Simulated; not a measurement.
# Bilayer TaSeS: surface electronic structure, part 5 of 5

How far below the vacuum do the levels of bilayer TaSeS lie, and where along the normal do they sit? Spin–orbit coupling is left out of the bands unless a step names it.

DFT, LDA, plane-wave PAW, default files, scalar-relativistic.

So far, work function, upper face (eV): step 3 (relaxing the atoms) 5.32; step 4 (bands by layer) 5.32.

**6. A slab without images along the normal (continued)**

The DOS has structure finer than the step of the table below, so its rows give means over 1 eV, whole bins alone (the curve runs from -16.9 to 3.38 eV). Peaks (eV: height): total -13.0: 8.62, -5.3: 6.05, -3.7: 11.2, 2.4: 6.08; Ta 5d -3.7: 3.71, 0.1: 2.72, 2.1: 4.48, 2.4: 4.87; S 3p -6.0: 1.54, -5.3: 2.27, -3.7: 4.19, -2.2: 1.74; Se 4p -5.4: 1.92, -3.7: 2.78, -2.9: 2.00, -2.2: 2.85; S 3s -13.0: 3.92.

* holds the states left over by the projection beside any projected weight of its own. Table of DOS by E, zero at the Fermi level; means over each step; 7 of 8 lines; values in states/eV/cell:

| E (eV) | total | Ta 5d | S 3p | Se 4p | S 3s | Se 4s | Ta 6s |
| --- | --- | --- | --- | --- | --- | --- | --- |
| -16 | 0 | 0 | 0 | 0 | 0 | 0 | 3.2e-6 |
| -15 | 0.419 | 0.00242 | 0.00474 | 0.00594 | 0.105 | 0.166 | 0.133 |
| -14 | 2.06 | 0.130 | 0.0279 | 0.0436 | 0.597 | 0.939 | 0.302 |
| -13 | 5.51 | 0.626 | 0.0508 | 0.0534 | 2.41 | 2.16 | 0.151 |
| -12 | 0.0184 | 8.3e-4 | 2.1e-4 | 1.2e-4 | 0.0108 | 0.00614 | 1.2e-4 |
| -11 | 0 | 0 | 0 | 0 | 0 | 0 | 0 |
| -10 | 0 | 0 | 0 | 0 | 0 | 0 | 0 |
| -9 | 0 | 0 | 0 | 0 | 0 | 0 | 0 |
| -8 | 0 | 0 | 0 | 0 | 0 | 0 | 0 |
| -7 | 0.611 | 0.145 | 0.201 | 0.173 | 0.00878 | 0.00680 | 0.0711 |
| -6 | 3.01 | 0.657 | 1.10 | 0.875 | 0.0469 | 0.0463 | 0.245 |
| -5 | 4.47 | 1.01 | 1.65 | 1.39 | 0.0811 | 0.0770 | 0.172 |
| -4 | 7.11 | 2.26 | 2.74 | 1.73 | 0.0930 | 0.0857 | 0.0762 |
| -3 | 4.03 | 0.800 | 1.24 | 1.73 | 0.0755 | 0.0638 | 0.0345 |
| -2 | 3.92 | 0.690 | 1.15 | 1.90 | 0.0335 | 0.0420 | 0.0208 |
| -1 | 1.51 | 0.636 | 0.360 | 0.441 | 0.0126 | 0.0131 | 0.0146 |
| 0 | 2.85 | 1.93 | 0.402 | 0.373 | 0.0193 | 0.0179 | 0.0273 |
| 1 | 3.04 | 1.93 | 0.416 | 0.555 | 0.00823 | 0.00985 | 0.0280 |
| 2 | 4.77 | 3.64 | 0.345 | 0.507 | 0.0126 | 0.0115 | 0.136 |

From the Fermi level. Planar mean, electrostatic potential against z:

```csv
z (Å),"planar mean, electrostatic potential (eV)"
0,4.97
1,4.97
2,4.97
3,4.97
4,4.97
5,4.97
6,4.85
7,2.29
8,-4.40
9,-8.02
10,-12.4
11,-7.30
12,2.24
13,-2.66
14,-5.49
15,-14.6
16,-7.80
17,-4.43
18,4.75
19,5.30
20,5.32
21,5.32
22,5.32
23,5.32
24,5.32
25,5.32
26,5.32
27,5.32
28,5.32
29,5.32
30,5.32
31,5.32
32,5.32
33,5.09
34,4.97
35,4.97
36,4.97
37,4.97
38,4.97
39,4.97
40,4.97
```

Side by side:

```csv
quantity,this run,base run,difference
"work function, upper face (eV)",5.3224,5.3222,2.0e-4
"work function, lower face (eV)",4.9737,4.9739,-2.0e-4
DOS at the Fermi level (states/eV/cell),3.6198,3.6199,-1.0e-4
```

The work function move by 0.00 eV at most against the base run, and the converged energy is the same to the last digits.

**7. Other settings: scf.lower_state_search = "standard"**

This step: DFT, LDA, plane-wave PAW, default files, scalar-relativistic; changed: scf.lower_state_search = "standard".

Some settings are changed to see whether the read-outs move.

Input file input.yaml:

```yaml
crystal:
  lattice:
    - [3.4333277682, 0.0, 0.0]
    - [-1.7166638841, 2.9733490668, 0.0]
    - [0.0, 0.0, 24.6100817206]
  atoms:
    - { symbol: S, position: [0.3333333333, 0.6666666667, 0.6754766388] }
    - { symbol: Ta, position: [0.0, 0.0, 0.6168000412] }
    - { symbol: Se, position: [0.6666666667, 0.3333333333, 0.5502073158] }
    - { symbol: S, position: [0.3333333333, 0.6666666667, 0.4499330614] }
    - { symbol: Ta, position: [0.0, 0.0, 0.3913539071] }
    - { symbol: Se, position: [0.6666666667, 0.3333333333, 0.3244964117] }
kpoints:
  mp_grid: { grid: [12, 12, 1] }
scf:
  occupations: { method: fermi_dirac, width: 0.05 }
  n_extra_bands: 8
  lower_state_search: standard
hamiltonian:
  xc: lda
  pseudopotentials: { kind: paw }
output:
  forces: true
  write_potential: true
  volumetric_format: []
  dos:
    projected: true
    de: 0.05
    e_range: [-30, 12]
    method: { smearing: { sigma: 0.15, scheme: gaussian } }
efield:
  axis: 3
  dipole_correction: true
```

Run with:

```console
> dft run input.yaml --threads 4 --pin off --max-ram 12288MiB --backend cpu --events-out ev --progress --plain --runs-dir out
```

Numbers of over 12 decimals in the logs are rounded to 6 here.

Output:

```text
[...]
Crystal: 6 atoms, lattice volume = 251.232 Å³
Basis set: ecut = 420 eV, 4871 PW (Γ)
Bands: 43, of which v1, the nominal top of the filled ones, is band 35 counted from 1 (34 counted from 0)
Symmetry: 6 space group operations
[...]
k-points: 19 of 144 (time reversal used)
[...]
SCF iter   1: F=—  HF=-31876.331951 eV  |F-HF|=—  |Δ(HF+E_count)|=         —  Δρ=5.73e-3  dr2=1.07e0  ethr=1.77e-3  p=-0.041 e·Å  D=-2.94e-2 V/Å  ΔV_dip=0.72 eV  dr2_dipole=4.43e-1  V_vac-E_F(+/−)=5.87/5.15 eV  ⟨swp⟩=8.2  Hψ=3523  notcnv=0  defer=4
[...]
SCF iter   7: F=-31876.296558 eV  HF=-31876.296558 eV  |F-HF|=8.48e-9  |Δ(HF+E_count)|=   1.95e-9  Δρ=3.68e-6  dr2=3.22e-8  ethr=1.43e-10  p=-0.020 e·Å  D=-1.42e-2 V/Å  ΔV_dip=0.35 eV  dr2_dipole=3.51e-10  V_vac-E_F(+/−)=5.32/4.97 eV  ⟨swp⟩=17.9  Hψ=7936  notcnv=0
SCF 1 converged in 7 iterations: F = -31876.296558 eV  dr2 = 3.22e-8
[...]
SCF converged after 7 iterations
Free energy (F): -31876.296558 eV
[...]
Internal energy: -31876.266636 eV  (E = F + TS)
E sigma→0 (E₀):  -31876.281597 eV
Entropy (-TS):   -0.029922 eV (-4.987 meV/atom)
Fermi energy:    2.753989 eV
Dipole field:    D = -0.014129 V/Å  (p = -0.019617 e·Å, saw-weighted, corrected)
Work function:   Φ+ = 5.3221 eV   Φ− = 4.9744 eV
[...]
--- Forces (eV/Å), atoms counted from 1 ---
  atom   1  S     -0.00000000    -0.00000000     0.11140795
  atom   2  Ta     0.00000000    -0.00000000     0.10238573
  atom   3  Se     0.00000000     0.00000000     0.04412570
  atom   4  S      0.00000000     0.00000000    -0.04172530
  atom   5  Ta     0.00000000    -0.00000000    -0.08686442
  atom   6  Se     0.00000000     0.00000000    -0.12930564
  max |Σ_I F_I| component: 2.40e-5 eV/Å
--- Band table (eV; the first three rows and the last of 19) ---
  k-point 0: bands = [... 31 lower, 2.2001, 2.4258, 2.4258, 2.7707, 2.7707, 2.8078, 2.8078, 3.1114, ... 4 higher]
  k-point 1: bands = [... 31 lower, 1.5171, 1.7068, 1.9218, 2.8720, 2.9101, 3.2784, 3.3405, 3.4581, ... 4 higher]
  k-point 2: bands = [... 31 lower, 1.1602, 1.3852, 1.3886, 2.6141, 2.7126, 3.8318, 3.8574, 3.9427, ... 4 higher]
  k-point 18: bands = [... 31 lower, -0.5517, -0.5164, -0.3137, 3.8819, 3.9200, 4.0591, 4.0936, 4.4903, ... 4 higher]
```

Wall time 4.6 s (4 threads of Intel Xeon Platinum 8375C at 2.90GHz (Ice Lake), shared host); peak memory 0.71 GiB.

This step gave:

```yaml
fermi_energy: 2.754 eV
```

The work function move by 0.00 eV at most against the base run, and the converged energy is the same to the last digits.

**8. Results**

```json
{
 "work function": "5.32 eV (other face 4.97 eV)",
 "S core shifts among the listed atoms, from the last listed one": "-0.15 to +0.00 eV",
 "Ta core shifts among the listed atoms, from the last listed one": "+0.00 to +0.04 eV",
 "Se core shifts among the listed atoms, from the last listed one": "+0.00 to +0.07 eV"
}
```

The Fermi level of bilayer TaSeS lies 5.32 eV (other face 4.97 eV) below the vacuum. Core shifts: S -0.15 to +0.00 eV; Ta +0.00 to +0.04 eV; Se +0.00 to +0.07 eV. Among the sites run, the most bound S 2p level is that of S13 (other layers), bonded to 3 Ta; the least bound, 0.15 eV shallower, that of S1 (layer 1), bonded to 3 Ta. At 21.2 eV the valence spectrum has its highest listed peaks within 10.8 eV at 0.2 eV (Ta 5d), 2.2 eV (mixed, Ta 5d leading), 3.8 eV (Ta 5d) and 4.8 eV (Ta 5d). At 1486.7 eV the valence spectrum has its highest listed peaks within 13 eV at 0.2 eV (Ta 5d), 2.3 eV (mixed, Se 4p leading), 3.8 eV (Ta 5d) and 5.2 eV (mixed, Ta 5d leading). The shell named is the one with most of the intensity, cross sections included, not always the one with most states there. In the main run, from 1486.7 eV towards hard X-rays the Se 4s share grows by 17 points, as its cross section falls more slowly with photon energy than those of the shells it gains on. With Coulomb interaction cut along the normal, the work function stays within 0.02 eV. The run has no spin polarisation and ends without a clear gap; magnetic or distorted states weren't searched for. The structure comes from a computed Materials Project entry, not from a measurement. The in-plane lattice is the parent's, not this functional's own. Small or evenly spaced maxima in the DOS and spectra can be ripples of the k-mesh. Spin–orbit coupling is left out, which matters for the heavy atoms here.

[Logs are printed without paths, hosts, clocks, repeated set-up lines and the standing remarks that a program may print on its own settings, such as how far it seeks lower states.]

[Hosts, paths, dates, database ids (printed as entryN), source tags and the programs' standing remarks are cut or masked in the printed files.]

[Maps of the electrostatic potential energy from the program leave out the sawtooth potential of an applied field or a dipole correction, so their vacuum need not be flat; work functions include it.]
